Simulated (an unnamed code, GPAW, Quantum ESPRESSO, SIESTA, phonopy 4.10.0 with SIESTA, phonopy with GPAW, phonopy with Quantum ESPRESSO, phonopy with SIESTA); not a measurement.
# KI (Fm-3m): frozen phonons in the unit cell, part 2 of 2

Is this structure of KI (Fm-3m) stable at the zone centre, and do the programs agree?

Quantum ESPRESSO 7.5; DFT LDA, plane waves, GBRV ultrasoft pseudopotentials (first level; the others are named where they enter).

So far, highest optical zone-centre mode (no LO-TO term) (cm⁻¹): step 5 (force constants by phonopy, Quantum ESPRESSO LDA (own cell)) 116; step 8 (from forces to phonons, GPAW LDA (own cell)) 115.

## Step 11: Forces on displaced atoms, SIESTA LDA DZP (own cell)

forces.py

```python
import os
import numpy as np
from ase.io import read, write
from ase.units import Rydberg
from ase.calculators.siesta import Siesta
from ase.calculators.siesta.parameters import Species
from glob import glob

def calculator(label):
    return Siesta(label='siesta', directory=label, command='mpirun -n 4 siesta < PREFIX.fdf > PREFIX.out', xc='PW92', basis_set='DZP',
                  energy_shift=0.005 * Rydberg, mesh_cutoff=800 * Rydberg, spin='non-polarized', pseudo_path=os.path.abspath('pseudo'), symlink_pseudos=True,
                  species=[Species(symbol=e, basis_set='DZP', pseudopotential=e + '.psml') for e in ['K', 'I']],
                  fdf_arguments={'kgrid.MonkhorstPack': ['6 0 0 0.0', '0 6 0 0.0', '0 0 6 0.0'], 'SCF.DM.Tolerance': 1e-6, 'MaxSCFIterations': 200, 'SCF.MustConverge': True,
                                 'ElectronicTemperature': '0.01 eV', 'SCF.Mixer.Weight': 0.2, 'SCF.Mixer.History': 8, 'Diag.ParallelOverK': True,
                                 'Grid.CellSampling': ['0.5 0.5 0.0', '0.5 0.0 0.5', '0.0 0.5 0.5']})

forces = []
for name in sorted(glob('POSCAR-*')):
    atoms = read(name, format='vasp')
    atoms.calc = calculator(name.replace('POSCAR', 'disp'))
    forces.append(atoms.get_forces())
    print(name, 'energy', round(atoms.get_potential_energy(), 6), 'eV  largest force', round(float(abs(forces[-1]).max()), 5), 'eV/A', flush=True)
np.save('forces.npy', np.array(forces))
```

POSCAR

```
K  I 
 1.0000000000000000
     0.0000000000000000    3.4619911000000037    3.4619911000000001
     3.4619911000000001    0.0000000000000000    3.4619911000000005
     3.4619911000000010    3.4619911000000045    0.0000000000000000
 K   I  
   1   1
Direct
  0.0000000000000000  0.0000000000000000  0.0000000000000000
  0.5000000000000000  0.5000000000000000  0.4999999999999999
```

displace.py

```python
import phonopy
from phonopy.interface.calculator import read_crystal_structure, write_supercells_with_displacements

cell, info = read_crystal_structure('POSCAR', interface_mode='vasp')
ph = phonopy.Phonopy(cell, supercell_matrix=[1, 1, 1], primitive_matrix='P')
ph.generate_displacements(distance=0.02)
write_supercells_with_displacements('vasp', ph.supercell, ph.supercells_with_displacements)
ph.save('phonopy_disp.yaml')
print(len(ph.supercells_with_displacements), 'displaced supercells of', len(ph.supercell), 'atoms')
```

Launch:

```sh
$ python displace.py
$ python forces.py
```

Worked out from the results:

```yaml
net_force_left_over_by_displaced_cell: 4.00e-5, 2.00e-5 eV/Å
```

The largest force component is 0.023 eV/Å.

## Step 12: From forces to phonons, SIESTA LDA DZP (own cell)

phonons.py

```python
import numpy as np
import phonopy

ph = phonopy.load('phonopy_disp.yaml', produce_fc=False, is_nac=False)
f = np.load('forces.npy')
ph.forces = f - f.mean(axis=1, keepdims=True)
ph.produce_force_constants()
ph.symmetrize_force_constants()
ph.run_qpoints([[0, 0, 0]])
print('THz', np.round(ph.qpoints.frequencies[0], 3))
ph.set_irreps([0, 0, 0], degeneracy_tolerance=0.05)
ph.show_irreps()
```

Launch:

```sh
$ python phonons.py
```

Numbers from this step:

| Property | Result |
| --- | --- |
| highest optical zone-centre mode (no LO-TO term) | 122.7 cm⁻¹ |
| lowest optical zone-centre mode | 122.7 cm⁻¹ |

No LO-TO term; unit eigenvectors of the mass-weighted matrix. The modes at Γ (shares of kinetic energy by element, %):

| mode | frequency (cm⁻¹) | symmetry | K % | I % |
| --- | --- | --- | --- | --- |
| 1 | 0.0 | T1u | 24 | 76 |
| 2 | 0.0 | T1u | 24 | 76 |
| 3 | 0.0 | T1u | 24 | 76 |
| 4 | 122.7 | T1u | 76 | 24 |
| 5 | 122.7 | T1u | 76 | 24 |
| 6 | 122.7 | T1u | 76 | 24 |

The highest optical mode goes from 116 cm⁻¹ in the first level to 123 cm⁻¹, in a cell 4.9 % larger.

## Step 13: The two compared: Quantum ESPRESSO LDA GBRV ultrasoft 40 (own cell) and SIESTA LDA DZP (own cell)

Numbers from this step:

| Property | Result |
| --- | --- |
| root-mean-square difference | 6.91 cm⁻¹ |
| largest difference | 6.91 cm⁻¹ |

Optical modes, paired by symmetry label. Frequencies side by side, by row:

| q (reciprocal lattice) | mode | Quantum ESPRESSO LDA GBRV ultrasoft 40 (own cell) (cm⁻¹) | SIESTA LDA DZP (own cell) (cm⁻¹) |
| --- | --- | --- | --- |
| 0 0 0 | 4 | 115.8 | 122.7 |
| 0 0 0 | 5 | 115.8 | 122.7 |
| 0 0 0 | 6 | 115.8 | 122.7 |

The largest difference on the solved modes is 6.9 cm⁻¹, 6.0 % of the first level's highest frequency, on a mode that goes from 116 to 123 cm⁻¹.

## Step 14: The ladder

Results are set side by side.

Optical modes at the zone centre, no LO-TO term. Levels:

| level | volume (Å³/atom) | highest (cm⁻¹) | median (cm⁻¹) | lowest optical (cm⁻¹) | imaginary modes |
| --- | --- | --- | --- | --- | --- |
| Quantum ESPRESSO LDA GBRV ultrasoft 40 (own cell) | 39.55 | 115.8 | 115.8 | 115.8 | 0 |
| GPAW LDA 600 (own cell) | 39.6 | 114.9 | 114.9 | 114.9 | 0 |
| SIESTA LDA DZP (own cell) | 41.49 | 122.7 | 122.7 | 122.7 | 0 |

The highest mode spans 114.9 to 122.7 cm⁻¹ over the rows.

## Step 15: What came out

| Property | Result |
| --- | --- |
| space group after relaxation | Fm-3m |
| highest and lowest optical mode, Quantum ESPRESSO LDA GBRV ultrasoft 40 (own cell) | 116 and 116 cm⁻¹ |
| highest and lowest optical mode, GPAW LDA 600 (own cell) | 115 and 115 cm⁻¹ |
| highest and lowest optical mode, SIESTA LDA DZP (own cell) | 123 and 123 cm⁻¹ |
| highest optical zone-centre mode (no LO-TO term) (first level) | 115.8 cm⁻¹ |

With Quantum ESPRESSO LDA the optical modes of KI at the zone centre lie at 116 cm⁻¹, so it is stable at Γ. Without the LO-TO term the highest polar mode is the transverse one. Each in its own relaxed cell, GPAW LDA 600 misses Quantum ESPRESSO LDA GBRV ultrasoft 40 by 0.73 %, and SIESTA LDA DZP, the farthest, misses it by 6.0 % of its highest frequency (root mean square). GPAW LDA 600 (own cell) and SIESTA LDA DZP (own cell) stand 6.7 % apart by the same measure. Where modes are paired by rank, a crossing of modes can hide larger changes than these shares show. No row of the table has an imaginary mode at the zone centre; other wavevectors were not solved. No LO-TO term was added to the displaced-cell results, so polar modes near Γ lack their splitting. These are harmonic frequencies at zero temperature: anharmonic shifts and linewidths and thermal expansion are left out. Spin-orbit coupling is left out, which can matter for the heavy elements here. The unnamed code's run uses PAW files made for PBE under another functional.

[Host names and launcher messages were left out of these logs when they were recorded.]

[Logs are printed without paths, hosts, clocks, repeated set-up lines and the standing remarks that a program may print on its own settings, such as how far it seeks lower states.]

[Hosts, paths, dates, database ids (printed as entryN), source tags and the programs' standing remarks are cut or masked in the printed files.]
